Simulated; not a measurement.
# AgBr (Fm-3m): phonons and vibrational spectra, part 2 of 3

Task: relax AgBr (Fm-3m), then find its harmonic phonons.

DFT PBE, scalar-relativistic, plane waves, PAW.

So far. Step 3 (Relaxing to small forces for the phonons): The forces vanish by symmetry and the pressure is 0.002 GPa, within the tolerances set. The cell now holds 24.91 Å³/atom. The relaxed cell has a = 5.841 Å (conventional setting).

The database entry behind the starting cell differs from later determinations by our own check (about 0.6 % short of the room-temperature cell), so it need not match the best structure at ambient conditions.

**4. Zone-centre response**

The zone centre comes first: it holds the modes that light can see, as far as symmetry allows. The response to a homogeneous field gives the Born charges and the dielectric tensor.

Input file input.yaml:

```yaml
crystal:
  lattice:
    - [0.0, 2.9204202242, 2.9204202242]
    - [2.9204202242, 0.0, 2.9204202242]
    - [2.9204202242, 2.9204202242, 0.0]
  atoms:
    - { symbol: Ag, position: [0.0, 0.0, 0.0] }
    - { symbol: Br, position: [0.5, 0.5, 0.5] }
kpoints:
  mp_grid: { grid: [8, 8, 8] }
hamiltonian:
  xc: pbe
scf:
  occupations: { method: fixed }
output:
  eigenvalues: true
phonons:
  method: dfpt
  dielectric: true
  rigid_motions: translations
```

Run with:

```console
$ dft run input.yaml --threads 4 --pin off --max-ram 7168MiB --backend cpu --events-out ev --progress --plain --runs-dir out
```

Numbers of over 12 decimals in the logs are rounded to 6 here.

What it wrote:

```text
[...]
Crystal: 2 atoms, lattice volume = 49.816 Å³
Basis set: ecut = 420 eV, 941 PW (Γ), exchange–correlation on 60×60×60 points (8 copies of the dense FFT grid, shifted against one another)
Bands: 17, of which v1, the nominal top of the filled ones, is band 13 counted from 1 (12 counted from 0)
Symmetry: 48 space group operations
k-points: 59 of 512 (irreducible under 8 space group operations, time reversal used)
[...]
SCF iter   1: F=—  HF=-10374.364573 eV  |F-HF|=—  |Δ(HF+E_count)|=         —  Δρ=3.09e-4  dr2=3.81e-5  ethr=1.77e-3  ⟨swp⟩=5.0  Hψ=4155  notcnv=0  defer=109
[...]
SCF iter   7: F=-10374.366238 eV  HF=-10374.366238 eV  |F-HF|=1.09e-11  |Δ(HF+E_count)|=   4.74e-9  Δρ=1.36e-7  dr2=7.05e-12  ethr=1.00e-12  ⟨swp⟩=8.9  Hψ=7121  notcnv=0
SCF 1 converged in 7 iterations: F = -10374.366238 eV  dr2 = 7.05e-12
[...]
DFPT response loops at Γ: preconditioner auto → none (the input reference at scf.mixing.eps_inf says where Resta's filter doesn't serve); β = 0.50; Broyden in place of MSR1
── the response to a field inside a basis, on 8×8×8 k-points: an SCF that follows is theirs, and a resumed run solves both again ──
Bands: 14, of which v1, the nominal top of the filled ones, is band 13 counted from 1 (12 counted from 0)
k-points: 60 of 512 (irreducible under 12 space group operations)
[...]
Eigensolver: Dense (60 Hₖ)
SCF iter   1: F=—  HF=-10374.363331 eV  |F-HF|=—  |Δ(HF+E_count)|=         —  Δρ=3.63e-4  dr2=7.52e-6  ethr=1.00e-1
[...]
SCF iter   4: F=-10374.363349 eV  HF=-10374.363349 eV  |F-HF|=8.37e-10  |Δ(HF+E_count)|=   1.85e-7  Δρ=1.10e-5  dr2=2.64e-8  ethr=6.03e-9
SCF 1 converged in 4 iterations: F = -10374.363349 eV  dr2 = 2.64e-8
[...]
SCF converged after 7 iterations
Free energy (F): -10374.366238 eV
[...]
Internal energy: -10374.366238 eV  (E = F + TS)
E sigma→0 (E₀):  -10374.366238 eV
Fermi energy:    7.352823 eV
[...]
--- Band table (eV; the first three rows and the last of 59) ---
  k-point 0: bands = [... 9 lower, 4.7664, 5.6029, 5.6029, 5.6029, 8.0411, 17.2899, 17.2899, 17.2899]
  k-point 1: bands = [... 9 lower, 4.8041, 5.2541, 6.0246, 6.0246, 8.8509, 15.9681, 16.8916, 16.8916]
  k-point 2: bands = [... 9 lower, 4.8973, 5.2096, 6.6578, 6.6578, 10.1766, 14.5103, 15.6041, 15.6041]
  k-point 58: bands = [... 9 lower, 5.1266, 5.2328, 5.2328, 5.9625, 11.0675, 14.4861, 15.0188, 15.0188]
--- Phonons (Γ-DFPT): 2 representative perturbations + reference, on 59 of 512 k-points (Σ response iterations 6) ---
  k mesh reduced under 8 symmetry operations, with k and −k counted as one. Each operation leaves every solved perturbation unchanged. A smaller set is not considered because the run solves the response to a homogeneous field
  ASR residual: 1.380e-4 → 0.000e0 eV/Å²; symmetrization residual: 1.991e-5 eV/Å²
  ASR residual per site (eV/Å²): 8.72e-5 1.38e-4
  Γ frequencies (cm⁻¹): 0.00 0.00 0.00 67.69 67.69 67.69
  ε∞ (high-frequency dielectric tensor):
        5.922281    -0.000000     0.000000
       -0.000000     5.922281    -0.000000
        0.000000    -0.000000     5.922281
  ε⁰ (static dielectric tensor: ions relaxed, cell fixed):
       17.132770    -0.000000    -0.000000
       -0.000000    17.132770    -0.000000
       -0.000000    -0.000000    17.132770
  ε⁰ − ε∞ (ionic part):
       11.210489    -0.000000    -0.000000
       -0.000000    11.210489    -0.000000
       -0.000000    -0.000000    11.210489
  softest optical mode at Γ: 67.69 cm⁻¹; the repairs (sum rule, projections) moved no ω² at Γ by more than (0.94 cm⁻¹)²
  Born effective charges Z* (e; rows j = field, columns β = displacement):
    site 0:
         1.54497    0.00000   -0.00000
        -0.00000    1.54497    0.00000
        -0.00000    0.00000    1.54497
    site 1:
        -1.54497   -0.00000    0.00000
         0.00000   -1.54497   -0.00000
         0.00000   -0.00000   -1.54497
  Z* charge neutrality: 1.823e-4 e pre-enforcement
  solved inside a basis spanned on kpoints, on 8×8×8 k-points, its susceptibility summed on 12×12×12: ε∞ is read to err by 1.6e-2, Z* by 1.9e-2 e (field_mesh: kpoints solves on kpoints); Z* is corrected for what the basis lacks
  optical modes at Γ without the LO–TO term, one row a degenerate level:
      ω (cm⁻¹)  modes    IR ((D/Å)²/amu)
         67.69      3             3.5991
  optical modes at Γ + LO–TO along q̂ = [1.0000, 0.0000, 0.0000]:
      ω (cm⁻¹)  modes    IR ((D/Å)²/amu)
         67.69      2             2.3994
        115.13      1             1.1997
  optical modes at Γ + LO–TO along q̂ = [0.0000, 1.0000, 0.0000]:
      ω (cm⁻¹)  modes    IR ((D/Å)²/amu)
         67.69      2             2.3994
        115.13      1             1.1997
  optical modes at Γ + LO–TO along q̂ = [0.0000, 0.0000, 1.0000]:
      ω (cm⁻¹)  modes    IR ((D/Å)²/amu)
         67.69      2             2.3994
        115.13      1             1.1997
```

The job ended after 14 s (4 threads of Arm Neoverse V2, shared host; peak memory 0.53 GiB).

The column dr2 measures how far the density is from self-consistency, as an energy; F and HF (Harris–Foulkes) agree once it is small.

Numbers from this step:

| Quantity | Value |
| --- | --- |
| sum-rule residual before enforcement | 1.38e-4 eV/Å² |
| miss of the charge sum rule | 1.82e-4 e |
| estimated error of the dielectric tensor | 0.01563 |
| estimated error of the Born charges | 0.01949 e |
| point group | m-3m |
| highest optical mode at the zone centre (no LO-TO term) | 67.69 cm⁻¹ |
| lowest optical zone-centre mode | 67.69 cm⁻¹ |
| mean high-frequency dielectric constant | 5.922 |
| largest Born charge (third of the trace) | 1.545 e |
| mean static dielectric constant | 17.13 |
| top of the zone-centre spectrum with the field | 115.1 cm⁻¹ |

Without the LO-TO term. Patterns of degenerate modes are one choice out of their space. The modes at Γ (shares of kinetic energy by element, %):

| mode | frequency (cm⁻¹) | symmetry | Ag % | Br % |
| --- | --- | --- | --- | --- |
| 1 | 0.0 | acoustic | 57 | 43 |
| 2 | 0.0 | acoustic | 57 | 43 |
| 3 | 0.0 | acoustic | 57 | 43 |
| 4 | 67.7 | T1u | 43 | 57 |
| 5 | 67.7 | T1u | 43 | 57 |
| 6 | 67.7 | T1u | 43 | 57 |

Displacements in mode 6 (67.7 cm⁻¹), the largest set to 1:
```
Ag1  0.00 -0.74  0.00
Br2  0.00  1.00  0.00
```

Optical modes at the zone centre, without and with the macroscopic field of the longitudinal modes; each column is sorted by frequency, so a row need not hold one and the same mode. Modes with and without the field, by row:

| rank among optical modes | no field (cm⁻¹) | q along (1, 0, 0) (cm⁻¹) |
| --- | --- | --- |
| 1 | 67.7 | 67.7 |
| 2 | 67.7 | 67.7 |
| 3 | 67.7 | 115.1 |

Born charge (rows field, columns displacement) (e), principal values of the symmetric part by kind of site:

| atom | atoms with these values | low | middle | high | mean |
| --- | --- | --- | --- | --- | --- |
| Ag1 | 1 | 1.54 | 1.54 | 1.54 | 1.54 |
| Br2 | 1 | -1.54 | -1.54 | -1.54 | -1.54 |

In full for Br2:

```
-1.54  0.00  0.00
 0.00 -1.54  0.00
 0.00  0.00 -1.54
```

High-frequency dielectric tensor:

```
5.92 0.00 0.00
0.00 5.92 0.00
0.00 0.00 5.92
```

Static dielectric tensor (ions relaxed, fixed cell):

```
17.13  0.00  0.00
 0.00 17.13  0.00
 0.00  0.00 17.13
```

Transverse modes. Infrared lines, with heights relative to the strongest:

| position (cm⁻¹) | label | relative intensity |
| --- | --- | --- |
| 68 | T1u | 100 |

Before it was imposed, the acoustic sum rule was missed by 1.4e-4 eV/Å² and the charge sum rule by 1.8e-4 e. Small misses are needed for a sound result but don't prove that mesh and cutoff are converged. The lowest optical mode is real, 67.7 cm⁻¹.

**5. Phonons on a q mesh**

Stability and thermal properties need the whole zone. Linear response on a 4×4×4 q mesh gives force constants as far as a supercell of that size would, and the tensors from the zone-centre run are typed in so that the long-range dipole term is interpolated apart.

input.yaml, the sections that differ from step 4:

```yaml
phonons:
  method: dfpt
  qmesh: [4, 4, 4]
  temperatures: { t_max: 1000, t_step: 50 }
  qpath:
    path:
      - [[0.0, 0.0, 0.0], [0.5, 0.0, 0.5], [0.625, 0.25, 0.625]]
      - [[0.375, 0.375, 0.75], [0.0, 0.0, 0.0], [0.5, 0.5, 0.5], [0.5, 0.25, 0.75], [0.5, 0.0, 0.5]]
    npoints: 10
  non_analytic_term:
    high_frequency_dielectric_tensor: [[5.9223, 0.0, 0.0], [0.0, 5.9223, 0.0], [0.0, 0.0, 5.9223]]
    born_effective_charges:
      - { species: Ag, tensor: [[1.545, 0.0, 0.0], [0.0, 1.545, 0.0], [0.0, 0.0, 1.545]] }
      - { species: Br, tensor: [[-1.545, 0.0, 0.0], [0.0, -1.545, 0.0], [0.0, 0.0, -1.545]] }
    source: "zone-centre run at this cell"
# crystal, kpoints, hamiltonian, scf, output: as in step 4
```

What it wrote:

```text
[...]
Crystal: 2 atoms, lattice volume = 49.816 Å³
Basis set: ecut = 420 eV, 941 PW (Γ), exchange–correlation on 60×60×60 points (8 copies of the dense FFT grid, shifted against one another)
Bands: 17, of which v1, the nominal top of the filled ones, is band 13 counted from 1 (12 counted from 0)
Symmetry: 48 space group operations
k-points: 29 of 512
[...]
SCF iter   1: F=—  HF=-10374.364623 eV  |F-HF|=—  |Δ(HF+E_count)|=         —  Δρ=3.08e-4  dr2=3.77e-5  ethr=1.77e-3  ⟨swp⟩=5.0  Hψ=2038  notcnv=0  defer=52
[...]
SCF iter   8: F=-10374.366238 eV  HF=-10374.366238 eV  |F-HF|=1.82e-12  |Δ(HF+E_count)|=  9.09e-12  Δρ=1.47e-8  dr2=6.74e-14  ethr=1.00e-12  ⟨swp⟩=8.9  Hψ=2791  notcnv=0
SCF 1 converged in 8 iterations: F = -10374.366238 eV  dr2 = 6.74e-14
[...]
NSCF: frozen V_eff on 29 k-points
[...]
DFPT response loops at q = (0, 0, 0) (fractional): preconditioner auto → none (the input reference at scf.mixing.eps_inf says where Resta's filter doesn't serve); β = 0.50; Broyden in place of MSR1
[...]
SCF converged after 8 iterations
Free energy (F): -10374.366238 eV
[...]
Internal energy: -10374.366238 eV  (E = F + TS)
E sigma→0 (E₀):  -10374.366238 eV
Fermi energy:    7.352822 eV
[...]
--- Band table (eV; the first three rows and the last of 29) ---
  k-point 0: bands = [... 9 lower, 4.7664, 5.6029, 5.6029, 5.6029, 8.0411, 17.2899, 17.2899, 17.2899]
  k-point 1: bands = [... 9 lower, 4.8041, 5.2541, 6.0246, 6.0246, 8.8509, 15.9681, 16.8916, 16.8916]
  k-point 2: bands = [... 9 lower, 4.8973, 5.2096, 6.6578, 6.6578, 10.1766, 14.5103, 15.6041, 15.6041]
  k-point 28: bands = [... 9 lower, 5.1266, 5.2328, 5.2328, 5.9625, 11.0675, 14.4861, 15.0188, 15.0188]
--- Phonons (Γ-DFPT): 2 representative perturbations + reference (Σ response iterations 6) ---
  ASR residual: 3.861e-5 → 0.000e0 eV/Å²; symmetrization residual: 1.474e-5 eV/Å²
  ASR residual per site (eV/Å²): 3.86e-5 1.92e-5
  Γ frequencies (cm⁻¹): 0.00 0.00 0.00 67.69 67.69 67.69
--- Phonons (arbitrary-q DFPT): 8 irreducible q on the 4×4×4 mesh ---
  q = [0.0000, 0.0000, 0.0000] (star 1, of the zone-centre solve; hermiticity 3.81e-5, symmetrization 1.92e-11): -0.00 -0.00 -0.00 67.69 67.69 67.69
  q = [0.0000, 0.0000, 0.2500] (star 8, 2 solved perturbations on 288 of 512 k-point pairs; hermiticity 1.25e-5, symmetrization 5.38e-12): 24.19 24.19 59.96 59.96 62.13 118.12
[...]
q = [0.0000, 0.2500, 0.2500] (star 6, 4 solved perturbations in 528 linear systems a pass and spin channel, the states on 164 of 512 k-point pairs; hermiticity 1.22e-5, symmetrization 1.67e-12): 24.05 24.05 68.08 80.34 80.34 99.83
[...]
sum rule: each row above includes the acoustic sum rule's correction from the zone centre's row sums; it moved no ω² by more than (0.31 cm⁻¹)²
  mesh force constants: q→R imaginary residual 4.52e-18; ASR residual 3.861e-5 → 0.000e0 eV/Å²; symmetrization residual 6.661e-16 eV/Å²
  interpolated dispersion: 63 rows × 6 modes
  density of states and harmonic sums: on the 20×20×20 q-mesh, interpolated from the force constants of a 4×4×4 supercell (with the dipole–dipole term of supplied tensors)
  largest difference from the sums on the solved wave vectors: F 4.40e-3 eV, S 8.41e-6 and C_V 4.01e-6 eV/K
  zero-point energy: 0.024575 eV/cell   skipped modes (ω ≤ 0): 3   left out of the sums: 6.25e-5 of the cell's modes: C_V's classical limit lies that fraction below 3 k_B per atom; for a crystal, a wire or a layer, F and S can be off by more, and a phonons.interpolated_qmesh denser along its periods is the remedy for the sampling
```

Run time: 87 s. Hardware: 4 threads; peak memory 1.1 GiB; 5.7 min of CPU time.

Numbers from this step:

* sum-rule residual before enforcement: 3.86e-5 eV/Å²
* lowest frequency on the path: 0 cm⁻¹
* highest frequency on the path or at a solved wavevector: 119.3 cm⁻¹
* mean frequency: 66.1 cm⁻¹
* Debye temperature (second moment): 134 K
* logarithmic mean frequency: 59.2 cm⁻¹
* lowest mode on the q mesh (acoustic modes at Γ apart): 14.3 cm⁻¹
* zero-point energy per atom: 12.29 meV
* heat capacity at 300 K: 24.70 J/(mol atoms K)
* vibrational entropy at 300 K: 56.46 J/(mol atoms K)

Frequencies (cm⁻¹) solved at each irreducible wavevector; negative means imaginary. Frequencies by wavevector, by row:

| q in reciprocal lattice units | star | mode 1 | mode 2 | mode 3 | mode 4 | mode 5 | mode 6 |
| --- | --- | --- | --- | --- | --- | --- | --- |
| 0 0 0 | 1 | 0 | 0 | 0 | 67.7 | 67.7 | 67.7 |
| 0 0 0.25 | 8 | 24.2 | 24.2 | 60 | 60 | 62.1 | 118.1 |
| 0 0 -0.5 | 4 | 14.3 | 14.3 | 54.6 | 54.6 | 88.8 | 119 |
| 0 0.25 0.25 | 6 | 24.1 | 24.1 | 68.1 | 80.3 | 80.3 | 99.8 |
| 0 0.25 -0.5 | 24 | 36.3 | 48.2 | 62.7 | 72.7 | 84 | 113.9 |
| 0 0.25 -0.25 | 12 | 22.4 | 34 | 54.9 | 77.4 | 93.3 | 108 |
| 0 -0.5 -0.5 | 3 | 30.5 | 30.5 | 44.8 | 91.5 | 91.5 | 115.3 |
| 0.25 -0.5 -0.25 | 6 | 39.4 | 39.4 | 65.6 | 80.9 | 104.3 | 104.3 |

[end of part 2 of 3]

[Logs are printed without paths, hosts, clocks, repeated set-up lines and the standing remarks that a program may print on its own settings, such as how far it seeks lower states.]

[Hosts, paths, dates, database ids (printed as entryN), source tags and the programs' standing remarks are cut or masked in the printed files.]
